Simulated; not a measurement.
# Be5Pd after a short run at 300 K: unfolded bands, part 2 of 3

Wanted: the spectral function A(k,E) of Be5Pd after a short run at 300 K along the parent's path. Spin–orbit coupling is left out of the bands unless a step names it.

DFT, LDA, plane-wave PAW, default files, scalar-relativistic.

So far. Step 2 (Dynamics at 300 K): Mean square displacement at the end: Pd 0.0017 Å², Be 0.0058 Å².

## (3) Effective bands

The supercell folds the bands of 4 small cells together. Projecting each state on the small cell's wave vectors undoes that and gives the initial-state part of what angle-resolved photoemission maps, without matrix elements.

The input, input.yaml:

```yaml
crystal:
  lattice:
    - [5.9758332726, 0.0, 0.0]
    - [0.0, 5.9758332726, 0.0]
    - [0.0, 0.0, 5.9758332726]
  atoms:
    - { symbol: Pd, position: [-0.0029735772, -0.0049148552, -0.00191643] }
    - { symbol: Pd, position: [0.494910856, 0.491708528, -0.0053422277] }
    - { symbol: Pd, position: [0.4975161217, 0.0009385259, 0.5091366425] }
    - { symbol: Pd, position: [-0.0075478218, 0.4968116346, 0.4996870175] }
    - { symbol: Be, position: [0.3701738567, 0.3922625694, 0.3708081933] }
    - { symbol: Be, position: [0.8780817253, 0.8773208323, 0.3772050163] }
    - { symbol: Be, position: [0.8702210361, 0.3768913867, 0.8807907915] }
    - { symbol: Be, position: [0.3801304067, 0.8768973813, 0.8731376697] }
    - { symbol: Be, position: [0.3679323512, 0.6319716092, 0.6313487479] }
    - { symbol: Be, position: [0.8734749725, 0.123001792, 0.6376026738] }
    - { symbol: Be, position: [0.8656170513, 0.6240633877, 0.128451726] }
    - { symbol: Be, position: [0.3750420902, 0.1330555012, 0.1277598139] }
    - { symbol: Be, position: [0.6098781695, 0.6344562294, 0.3864313802] }
    - { symbol: Be, position: [0.1243212531, 0.1293338641, 0.3815080808] }
    - { symbol: Be, position: [0.12231846, 0.6201783226, 0.8751545586] }
    - { symbol: Be, position: [0.614085914, 0.1300899956, 0.8838952495] }
    - { symbol: Be, position: [0.6168438286, 0.3649998295, 0.6190301594] }
    - { symbol: Be, position: [0.1205854514, 0.8718696338, 0.6318034131] }
    - { symbol: Be, position: [0.1120853562, 0.3618462584, 0.1197708282] }
    - { symbol: Be, position: [0.6214360986, 0.8839460683, 0.121079964] }
    - { symbol: Be, position: [0.7378680248, 0.7645228593, 0.7600385587] }
    - { symbol: Be, position: [0.2451262386, 0.2634991657, 0.7651012193] }
    - { symbol: Be, position: [0.247092402, 0.7530368893, 0.2404382201] }
    - { symbol: Be, position: [0.7502749861, 0.2547397627, 0.2417046134] }
kpoints:
  mp_grid: { grid: [6, 6, 6] }
scf:
  occupations: { method: fermi_dirac, width: 0.05 }
  n_extra_bands: 25
hamiltonian:
  xc: lda
  pseudopotentials: { kind: paw }
output:
  forces: true
  stress: true
  dos:
    projected:
      site_lists:
        Pd: [0, 1, 2, 3]
        Be: [4, 5, 6, 7, 8, 9, 10, 11, 12, 13, 14, 15, 16, 17, 18, 19, 20, 21, 22, 23]
    de: 0.05
    e_range: [-30, 12]
    method: { smearing: { sigma: 0.1, scheme: gaussian } }
  eigenstates:
    kpoints:
      - [0.0, 0.0, 0.0]
      - [0.0, 0.0, -0.1]
      - [0.0, 0.0, -0.2]
      - [0.0, 0.0, -0.3]
      - [0.0, 0.0, -0.4]
      - [0.0, 0.0, -0.5]
      # [... 33 more points ...]
      - [0.25, 0.0, 0.0]
      - [0.125, 0.0, 0.0]
    e_range: [-9.0, 4.0]
    unfold: { supercell_matrix: [[-1, 1, 1], [1, -1, 1], [1, 1, -1]] }
  write_density: true
  write_potential: true
  elf: true
  volumetric_format: npy
```

On the command line:

```console
$ dft run input.yaml --threads 8 --pin off --max-ram 12288MiB --backend cpu --events-out ev --progress --plain --runs-dir out
```

Numbers of over 12 decimals in the logs are rounded to 6 here.

What it wrote:

```text
[...]
Crystal: 24 atoms, lattice volume = 213.400 Å³
Basis set: ecut = 420 eV, 4139 PW (Γ)
Bands: 81, of which v1, the nominal top of the filled ones, is band 56 counted from 1 (55 counted from 0)
Symmetry: 1 space group operations
[...]
k-points: 112 of 216 (time reversal used)
[...]
SCF iter   1: F=—  HF=-29150.784720 eV  |F-HF|=—  |Δ(HF+E_count)|=         —  Δρ=1.25e-2  dr2=3.25e-1  ethr=1.77e-3  ⟨swp⟩=8.9  Hψ=50539  notcnv=0  defer=1136
[...]
SCF iter   7: F=-29150.715632 eV  HF=-29150.715632 eV  |F-HF|=1.66e-8  |Δ(HF+E_count)|=   1.30e-8  Δρ=2.02e-6  dr2=1.71e-8  ethr=4.87e-11  ⟨swp⟩=4.9  Hψ=41383  notcnv=0
SCF 1 converged in 7 iterations: F = -29150.715632 eV  dr2 = 1.71e-8
[...]
NSCF: frozen V_eff on 41 k-points
SCF converged after 7 iterations
Free energy (F): -29150.715632 eV
[...]
Internal energy: -29150.686203 eV  (E = F + TS)
E sigma→0 (E₀):  -29150.700917 eV
Entropy (-TS):   -0.029429 eV (-1.226 meV/atom)
Fermi energy:    11.350007 eV
[...]
--- Forces (eV/Å), atoms counted from 1 ---
  atom   1  Pd    -0.00122818     0.14441362     0.40881402
  atom   2  Pd     0.03856605     0.77464900     0.44535246
  atom   3  Pd    -0.09979790     0.18846449    -0.47240545
  atom   4  Pd    -0.01445993     0.20394001     0.11019033
  atom   5  Be    -0.42554120    -0.56293279    -0.00414192
  atom   6  Be    -0.35732751    -0.12583336    -0.01179429
  atom   7  Be    -0.29315568    -0.09008538    -0.46132878
  atom   8  Be    -0.57942082    -0.08215867     0.20103966
  atom   9  Be     0.22340796    -0.52228140    -0.34501520
  atom  10  Be     0.04077787    -0.03728009    -0.39599109
  atom  11  Be     0.12824367    -0.04180687     0.03465973
  atom  12  Be    -0.19282844    -0.35248020     0.21660025
  atom  13  Be     0.67292445     0.16883461    -0.47831151
  atom  14  Be     0.05940432    -0.09105985     0.09089890
  atom  15  Be    -0.08811281     0.19300572     0.17084289
  atom  16  Be     0.50266215     0.08901573    -0.50202760
  atom  17  Be     0.09951763     0.47240522     0.22148241
  atom  18  Be    -0.11110158     0.26748279    -0.22555277
  atom  19  Be     0.25665096     0.51245710     0.36872998
  atom  20  Be     0.17953140    -0.45874641     0.60578732
  atom  21  Be     0.20093139    -0.28548107    -0.18831476
  atom  22  Be    -0.11099091    -0.30656804    -0.39478478
  atom  23  Be    -0.01255365     0.00239552     0.32746695
  atom  24  Be    -0.11610309    -0.06033973     0.27778733
  max |Σ_I F_I| component: 1.59e-5 eV/Å
--- Stress (GPa, compression-positive) ---
       -6.536884       0.004257      -0.198682
        0.004257      -5.976053       0.072020
       -0.198682       0.072020      -6.203446
  P = ⅓ Tr σ = -6.2388 GPa (-62.388 kbar)
--- Band table (eV; the first three rows and the last of 112) ---
  k-point 0: bands = [... 52 lower, 9.4416, 11.0205, 11.1161, 11.1614, 11.1901, 11.2454, 11.3887, 14.3905, ... 21 higher]
  k-point 1: bands = [... 52 lower, 9.7621, 10.8001, 10.9330, 11.1413, 11.2093, 11.2606, 11.3310, 13.6905, ... 21 higher]
  k-point 2: bands = [... 52 lower, 10.2596, 10.5800, 10.5954, 10.8630, 11.3536, 11.3966, 11.5246, 12.3644, ... 21 higher]
  k-point 111: bands = [... 52 lower, 10.0158, 10.0569, 10.1005, 10.1283, 13.2515, 13.2893, 13.3278, 13.4064, ... 21 higher]
```

Wall time 51 s (8 threads of Arm Neoverse V2, shared host); peak memory 1.9 GiB; 6.7 min of CPU time.

This step gave:

| Property | Result |
| --- | --- |
| free energy | -29150.7156 eV |
| energy at zero smearing | -29150.7009 eV |
| smearing term TS | 0.02943 eV |
| Fermi energy | 11.35 eV |
| pressure | -6.239 GPa |
| zero of energy | Fermi level |
| share of occupied states in no projected shell | 0.2105 of the occupied states in the window |
| DOS at the Fermi level | 3.593 states/eV/cell |

A(k,E), total over k along the path and E. Zero: Fermi level.

Ten even steps from '0' (0.01 eV⁻¹) to '9' (5.99 eV⁻¹), each cell a mean:
```
830000000001012458422110021000
110000000001211021430000200000
010000000001200000024444200000
000000000001020100000000010000
001000000010002000000000010000
000210000110001210000000001000
641012222000010036420000001222
133100000000010131224100001100
003200000000100300100332010010
000410122123103000010013200012
000162100002231000002101310000
000134000220210000000121132210
222102445344122222221000012123
100012885432320001012455557889
443355234234334444444322331122
556620001332223445444433220010
343320000000024444431112211100
000124222101331000002000023322
000000222333100000000100003322
000000012231000000000011242221
000000211001000000000013300001
000001000000100000000010000000
```
Columns: k along the path (Å⁻¹) from 0 to 4.72 (not evenly spaced); rows upwards: E (eV) from -8.7 to 3.47.

Peaks of A(k,E) at the labelled points: for each region the eleven nearest the zero at most, each over 6 % of that point's highest, and the highest may be left out; weight and spread sum the levels within three half widths or 0.3 eV, so near peaks share levels. Peaks of the spectral function, the first 40 of 57 rows:

| point | weight on | E (eV) | A (1/eV) | weight near the peak | rms spread of levels (eV) |
| --- | --- | --- | --- | --- | --- |
| Γ | total | -5.4 | 9.878 | 2.919 | 0.037 |
| Γ | total | -4.74 | 7.122 | 1.922 | 0.025 |
| Γ | total | -3.54 | 3.024 | 0.97 | 0.1 |
| Γ | total | -0.16 | 5.834 | 2.982 | 0.134 |
| Γ | total | 0.04 | 4.667 | 2.403 | 0.104 |
| Γ | total | 3.08 | 7.812 | 3.933 | 0.124 |
| Γ | total | 3.3 | 8.231 | 3.933 | 0.124 |
| X | total | -7.7 | 3.773 | 0.99 | 0.024 |
| X | total | -6.9 | 3.639 | 1.001 | 0.032 |
| X | total | -6.26 | 3.488 | 0.976 | 0.032 |
| X | total | -4.2 | 7.126 | 3.946 | 0.126 |
| X | total | -3.98 | 8.339 | 5.03 | 0.19 |
| X | total | -3.72 | 6.987 | 3.577 | 0.141 |
| X | total | -2 | 3.254 | 0.986 | 0.05 |
| X | total | -0.32 | 1.732 | 1.006 | 0.097 |
| X | total | -0.12 | 2.534 | 1.014 | 0.099 |
| U | total | -6.58 | 4.056 | 0.994 | 0.025 |
| U | total | -5.08 | 4.106 | 1.569 | 0.127 |
| U | total | -4.82 | 3.198 | 1.953 | 0.159 |
| U | total | -4.72 | 2.598 | 1.046 | 0.088 |
| U | total | -4.14 | 4.055 | 0.997 | 0.032 |
| U | total | -3.7 | 4.166 | 1.94 | 0.147 |
| U | total | -3.42 | 4.181 | 1.938 | 0.147 |
| U | total | -2.7 | 3.558 | 0.994 | 0.031 |
| U | total | -1.62 | 3.141 | 0.995 | 0.072 |
| U | total | 0.28 | 0.284 | 0.054 | 0.059 |
| U | total | 0.8 | 3.795 | 0.948 | 0 |
| K | total | -7.04 | 4.348 | 1.962 | 0.139 |
| K | total | -6.62 | 3.95 | 0.992 | 0.05 |
| K | total | -5.02 | 4.081 | 1.573 | 0.135 |
| K | total | -4.74 | 4.1 | 1.551 | 0.146 |
| K | total | -4.18 | 4.001 | 1.031 | 0.059 |
| K | total | -3.7 | 4.246 | 1.922 | 0.136 |
| K | total | -3.44 | 4.172 | 1.937 | 0.14 |
| K | total | -2.74 | 3.321 | 0.987 | 0.052 |
| K | total | -1.58 | 3.488 | 0.996 | 0.049 |
| K | total | 0.3 | 0.344 | 0.063 | 0.048 |
| K | total | 0.76 | 3.709 | 0.939 | 0 |
| L | total | -8.08 | 2.167 | 1.351 | 0.17 |
| L | total | -7.82 | 2.102 | 1.356 | 0.178 |

The DOS has structure finer than the step of the table below, so its rows give means over 1 eV, whole bins alone (the curve runs from -12.0 to 7.17 eV). Peaks (eV: height): total -5.2: 19.3, -4.5: 21.6, -4.1: 26.9, -2.5: 15.9; Pd 4d -5.2: 14.5, -4.1: 23.5, -2.5: 5.42; Be 2s -8.0: 4.56, -6.9: 5.46, -6.2: 6.24, -2.5: 5.18; Be 2p* -1.4: 5.67, 3.8: 6.56, 5.3: 6.74, 6.5: 9.36; Pd 5p* -1.4: 1.13, 3.8: 1.31, 5.3: 1.35, 6.5: 1.87.

* holds the states left over by the projection beside any projected weight of its own, shared among the starred shells. Table of DOS by E, zero at the Fermi level; means over each step; values in states/eV/cell:

| E (eV) | total | Pd 4d | Be 2s | Be 2p* | Pd 5p* | Pd 5s |
| --- | --- | --- | --- | --- | --- | --- |
| -11 | 8.3e-4 | 0 | 7.9e-4 | 0 | 1.9e-6 | 2.7e-5 |
| -10 | 1.03 | 0.00358 | 0.983 | 0.0157 | 0.00565 | 0.0270 |
| -9 | 2.59 | 0.0628 | 2.40 | 0.0649 | 0.0252 | 0.0412 |
| -8 | 3.92 | 0.382 | 3.32 | 0.143 | 0.0470 | 0.0273 |
| -7 | 6.04 | 1.46 | 4.24 | 0.259 | 0.0746 | 0.00824 |
| -6 | 9.40 | 4.89 | 3.75 | 0.620 | 0.136 | 0.00234 |
| -5 | 14.9 | 11.0 | 2.29 | 1.40 | 0.284 | 0.00178 |
| -4 | 17.6 | 13.7 | 1.69 | 1.80 | 0.365 | 0.00179 |
| -3 | 9.16 | 3.79 | 3.01 | 1.96 | 0.398 | 8.2e-4 |
| -2 | 8.38 | 1.95 | 2.26 | 3.48 | 0.699 | 0.00150 |
| -1 | 5.63 | 0.600 | 0.851 | 3.48 | 0.697 | 6.8e-4 |
| 0 | 3.01 | 0.453 | 0.635 | 1.60 | 0.320 | 1.9e-4 |
| 1 | 3.54 | 0.392 | 0.563 | 2.15 | 0.431 | 2.9e-4 |
| 2 | 3.25 | 0.267 | 0.667 | 1.93 | 0.386 | 1.6e-4 |
| 3 | 4.93 | 0.216 | 1.31 | 2.84 | 0.569 | 2.3e-4 |
| 4 | 8.49 | 0.281 | 1.81 | 5.33 | 1.07 | 7.5e-4 |
| 5 | 6.65 | 0.184 | 2.00 | 3.71 | 0.743 | 5.6e-4 |
| 6 | 9.25 | 0.157 | 1.76 | 6.11 | 1.22 | 5.0e-4 |

This run's widths, added to any smearing of the DOS itself: Gaussian 0.15 eV, Lorentzian 0.1 eV plus 0.08 an eV of depth. Intensity against binding energy, zero at the Fermi level; values in % of the maximum within 13 eV:

| binding energy (eV) | 21.2 eV | 40.8 eV | 1486.7 eV | 9251.7 eV |
| --- | --- | --- | --- | --- |
| -1 | 1.07 | 0.756 | 0.698 | 0.729 |
| 0 | 7.20 | 3.50 | 2.94 | 3.34 |
| 1 | 19.0 | 7.68 | 6.14 | 7.44 |
| 2 | 30.8 | 17.2 | 14.8 | 16.1 |
| 3 | 42.7 | 32.0 | 29.7 | 30.6 |
| 4 | 90.7 | 88.9 | 88.6 | 88.7 |
| 5 | 68.9 | 64.0 | 62.8 | 63.1 |
| 6 | 46.6 | 36.1 | 33.5 | 34.2 |
| 7 | 29.0 | 16.3 | 13.1 | 14.1 |
| 8 | 18.5 | 7.95 | 5.25 | 6.38 |
| 9 | 11.5 | 4.18 | 2.31 | 3.34 |
| 10 | 5.72 | 2.08 | 1.16 | 1.77 |
| 11 | 1.84 | 0.872 | 0.629 | 0.774 |
| 12 | - | 0.536 | 0.426 | 0.485 |

Maxima picked by a test of local sharpness, so broad peaks and shoulders can be missing; peaks within 0.45 eV of a curve's cut are left out. Valence peaks, by row:

| photon energy (eV) | binding energy (eV) | height (% of the maximum within 13 eV) | main shell | its share (%) |
| --- | --- | --- | --- | --- |
| 21.2 | 4.2 | 100 | Pd 4d | 87.81 |
| 21.2 | 2.6 | 49.25 | Pd 4d | 51.32 |
| 21.2 | 0.15 | 10.29 | Be 2p* | 44.12 |
| 40.8 | 4.2 | 100 | Pd 4d | 97.58 |
| 40.8 | 2.65 | 33.09 | Pd 4d | 85.56 |
| 40.8 | 0.15 | 4.572 | Pd 4d | 76.02 |
| 1487 | 4.2 | 100 | Pd 4d | 99.48 |
| 1487 | 2.8 | 30.07 | Pd 4d | 96.97 |
| 9252 | 4.2 | 100 | Pd 4d | 98.56 |
| 9252 | 2.7 | 31.25 | Pd 4d | 91.89 |
| 9252 | 0.15 | 4.417 | Pd 4d | 79.49 |

Shapes are the site's partial DOS without matrix elements, which overweights lines from ligand s bands. Intensity, Pd L-beta2 against emission energy less the core level's binding energy, zero at the Fermi level; read off at these points:

| emission energy less the core level's binding energy (eV) | intensity, Pd L-beta2 (% of the unpolarised maximum) |
| --- | --- |
| -12.000 | 4.61 |
| -11.750 | 4.95 |
| -11.500 | 5.34 |
| -11.250 | 5.78 |
| -11.000 | 6.27 |
| -10.750 | 6.83 |
| -10.500 | 7.47 |
| -10.250 | 8.20 |
| -10.000 | 9.04 |
| -9.750 | 10.0 |
| -9.500 | 11.2 |
| -9.250 | 12.5 |
| -9.000 | 14.0 |
| -8.750 | 15.9 |
| -8.500 | 18.0 |
| -8.250 | 20.5 |
| -8.000 | 23.4 |
| -7.750 | 26.8 |
| -7.500 | 30.8 |
| -7.250 | 35.4 |
| -7.000 | 40.6 |
| -6.750 | 46.4 |
| -6.500 | 52.8 |
| -6.250 | 59.6 |
| -6.000 | 66.8 |
| -5.750 | 74.1 |
| -5.500 | 81.3 |
| -5.250 | 88.0 |
| -5.000 | 93.7 |
| -4.750 | 97.9 |
| -4.500 | 99.9 |
| -4.425 | 100.0 |
| -4.250 | 99.1 |
| -4.000 | 95.5 |
| -3.750 | 89.6 |
| -3.500 | 82.4 |
| -3.250 | 74.8 |
| -3.000 | 67.4 |
| -2.750 | 60.6 |
| -2.500 | 54.2 |
| -2.250 | 48.1 |
| -2.000 | 42.5 |
| -1.750 | 37.4 |
| -1.500 | 32.8 |
| -1.250 | 28.7 |
| -1.000 | 25.1 |
| -0.750 | 22.0 |
| -0.500 | 19.3 |
| -0.250 | 16.9 |
| 0.000 | 14.9 |
| 0.250 | 13.1 |
| 0.500 | 11.6 |
| 0.750 | 10.4 |
| 1.000 | 9.28 |
| 1.250 | 8.36 |

Window up to 7.2 eV. Shell moments, by row:

| element | shell | occupied states an atom | centre of occupied part (eV) | rms width of occupied part (eV) | centre up to the window's top (eV) | rms width up to the window's top (eV) |
| --- | --- | --- | --- | --- | --- | --- |
| Be | 2s | 1.25 | -5.711 | 2.464 | -2.997 | 4.995 |
| Pd | 5p* | 0.7239 | -2.83 | 1.93 | 1.895 | 3.968 |
| Pd | 4d | 9.488 | -4.472 | 1.274 | -4.139 | 2.006 |
| Be | 2p* | 0.7017 | -2.711 | 1.803 | 1.985 | 3.884 |

Valence density in the ac plane at fractional y = 0.123, with atoms of Be within 0.2 Å of it. It is the smooth field of the valence electrons, not physical close to the nuclei.

Ten steps, logarithmic in the rise over the least value, from '0' (0.1 e/Å³) to '9' (2.7 e/Å³), each cell a mean:
```
97543334443344568
76433333430244456
54433333332344445
43333333344444444
33323333444444434
33323345555444213
43333356876544224
44333468997543344
44333468997533344
43134457876433334
32034445554332233
33344444443333333
34444444333333333
44444433333333334
65444302443333455
87544324444333467
98643344444434579
```
Columns run along a (6.0 Å), rows up along c (6.0 Å). Atoms in or near the plane, at fractional coordinates: Be at (0.87, 0.64), Be at (0.38, 0.13), Be at (0.12, 0.38), Be at (0.61, 0.88).

ELF in the ac plane at fractional y = 0.123, with atoms of Be within 0.2 Å of it. It is the smooth field of the valence electrons, not physical close to the nuclei.

Ten even steps from '0' (0.00) to '9' (0.69), each cell a mean:
```
54356678951146445
44466677610037544
44666666510158764
66665566654588776
66655665567886324
56666654445783001
77766544444573002
98766435654465237
96346535664456679
61016644443456678
40016754334566667
52138876555665666
66689765666655666
56788301477666655
34576100488766543
54466202798776434
65356547997665445
```
Columns run along a (6.0 Å), rows up along c (6.0 Å). Atoms in or near the plane, at fractional coordinates: Be at (0.87, 0.64), Be at (0.38, 0.13), Be at (0.12, 0.38), Be at (0.61, 0.88).

Electrostatic potential energy in the ac plane at fractional y = 0.123, with atoms of Be within 0.2 Å of it. With pseudopotentials it is smooth inside the atoms' cores, unlike the true potential.

Ten even steps from '_' (-31 eV) to '@' (12 eV), each cell a mean:
```
==**%%@@@@@@@@@@%%++::--##@@@@##==
##%%@@@@@@@@@@@@%%::____++@@@@@@##
@@@@@@@@@@@@@@@@%%--__..**@@@@@@@@
@@@@@@%%%%@@@@@@@@##++**%%@@%%%%@@
@@@@@@@@%%@@@@@@@@@@@@@@@@##==--**
%%@@@@@@@@@@@@@@@@@@@@@@@@==____--
%%@@@@@@@@@@@@##****%%@@@@++..__--
@@@@@@@@@@@@%%++--==##@@@@%%++==##
%%**++##@@@@%%++::--##@@@@@@@@@@@@
##::__::%%@@@@##++**%%@@@@@@@@@@@@
**..__..##@@@@@@%%@@@@@@@@@@@@@@@@
%%==::==%%@@@@@@@@@@@@@@%%%%@@@@@@
@@%%%%%%@@%%##%%@@@@@@@@%%%%@@@@@@
@@@@@@@@%%==..::##@@@@@@%%%%@@@@@@
%%@@@@@@##::____**@@@@@@@@@@@@@@%%
++##@@@@%%==..::##@@@@@@@@@@@@%%**
--++%%@@@@%%**##%%%%%%%%@@@@@@##==
```
Columns run along a (6.0 Å; values clipped at the 3rd and 97th percentile), rows up along c (6.0 Å). Atoms in or near the plane, at fractional coordinates: Be at (0.87, 0.64), Be at (0.38, 0.13), Be at (0.12, 0.38), Be at (0.61, 0.88).

The spectra weight each projected shell by its atomic cross section (Dirac–Hartree–Slater) and angular factor, for linear light with the analyser at 0° from the polarisation. Broadening, on top of any smearing of the DOS itself: a Gaussian of 0.15 eV and a Lorentzian of 0.1 eV plus 0.08 times the binding energy (full widths), Fermi edge at 300 K. Curves are cut 10 eV under the photon energy, above any shell that the free atom's threshold puts out of reach, or at the lower edge of the window: 11.2 eV at 21.2 eV, 12.1 eV at 40.8 eV, 12.1 eV at 1486.7 eV and 12.1 eV at 9251.7 eV. A star in tables and legends marks shells that hold the states left over by the projection (21.1 % of the filled ones), a stand-in for orbitals that the files don't project on. Dipole terms alone, which is rough above 3 keV; no background, satellites or final-state effects.

How the area divides among the shells (%):

| shell | 21.2 eV | 40.8 eV | 1486.7 eV | 9251.7 eV |
| --- | --- | --- | --- | --- |
| Be 2s | 30.9 | 10.3 | 2.3 | 4.3 |
| Pd 5p* | 0.3 | 0.0 | 0.3 | 2.0 |
| Pd 4d | 59.3 | 88.4 | 97.3 | 93.0 |
| Be 2p* | 9.5 | 1.3 | 0.0 | 0.0 |

Cross sections used, in Mb an electron:

| shell | 21.2 eV | 40.8 eV | 1486.7 eV | 9251.7 eV |
| --- | --- | --- | --- | --- |
| Be 2s | 0.70 | 0.29 | 4.6e-5 | 1.4e-7 |
| Pd 5p* | 0.054 | 0.0094 | 5.8e-5 | 7.3e-7 |
| Pd 4d | 2.7 | 3.1 | 0.0016 | 3.6e-6 |
| Be 2p* | 0.45 | 0.080 | 3.4e-7 | 1.8e-10 |

States with weight above 0.08 nearest the zero at Γ of the zone, within the window kept, -9.0 to 3.5 eV (levels that the program groups as degenerate share a row):

| E (eV) | weight, total |
| --- | --- |
| -0.33 | 0.58 |
| -0.23 | 0.19 |
| -0.19 | 0.41 |
| -0.16 | 0.52 |
| -0.10 | 0.35 |
| 0.04 | 0.93 |
| 3.04 | 0.98 |
| 3.09 | 0.99 |
| 3.30 | 0.98 |
| 3.33 | 0.98 |

States with weight above 0.08 nearest the zero at X of the zone, within the window kept, -9.0 to 3.5 eV (levels that the program groups as degenerate share a row):

| E (eV) | weight, total |
| --- | --- |
| -3.73 | 0.18 |
| -3.68 | 0.66 |
| -3.67 | 0.13 |
| -3.63 | 0.16 |
| -2.08 | 0.16 |
| -2.00 | 0.64 |
| -1.91 | 0.18 |
| -0.33 | 0.31 |
| -0.16 | 0.14 |
| -0.10 | 0.45 |

States with weight above 0.08 nearest the zero at U of the zone, within the window kept, -9.0 to 3.5 eV (levels that the program groups as degenerate share a row):

| E (eV) | weight, total |
| --- | --- |
| -4.15 | 0.92 |
| -3.71 | 0.93 |
| -3.50 | 0.09 |
| -3.41 | 0.91 |
| -2.73 | 0.48 |
| -2.67 | 0.46 |
| -1.62 | 0.60 |
| -1.59 | 0.15 |
| -1.45 | 0.18 |
| 0.80 | 0.95 |

States with weight above 0.08 nearest the zero at K of the zone, within the window kept, -9.0 to 3.5 eV (levels that the program groups as degenerate share a row):

| E (eV) | weight, total |
| --- | --- |
| -4.19 | 0.89 |
| -3.71 | 0.94 |
| -3.43 | 0.92 |
| -2.74 | 0.70 |
| -2.66 | 0.09 |
| -2.61 | 0.19 |
| -1.58 | 0.77 |
| -1.52 | 0.12 |
| -1.45 | 0.10 |
| 0.75 | 0.94 |

The DOS rests on a finite mesh, so a small value at the Fermi level is uncertain. At the Fermi level the DOS is 3.59 states/eV a cell.

(Part 2 of 3 ends here.)

[Logs are printed without paths, hosts, clocks, repeated set-up lines and the standing remarks that a program may print on its own settings, such as how far it seeks lower states.]

[Hosts, paths, dates, database ids (printed as entryN), source tags and the programs' standing remarks are cut or masked in the printed files.]

[Maps of the electrostatic potential energy from the program leave out the sawtooth potential of an applied field or a dipole correction, so their vacuum need not be flat; work functions include it.]
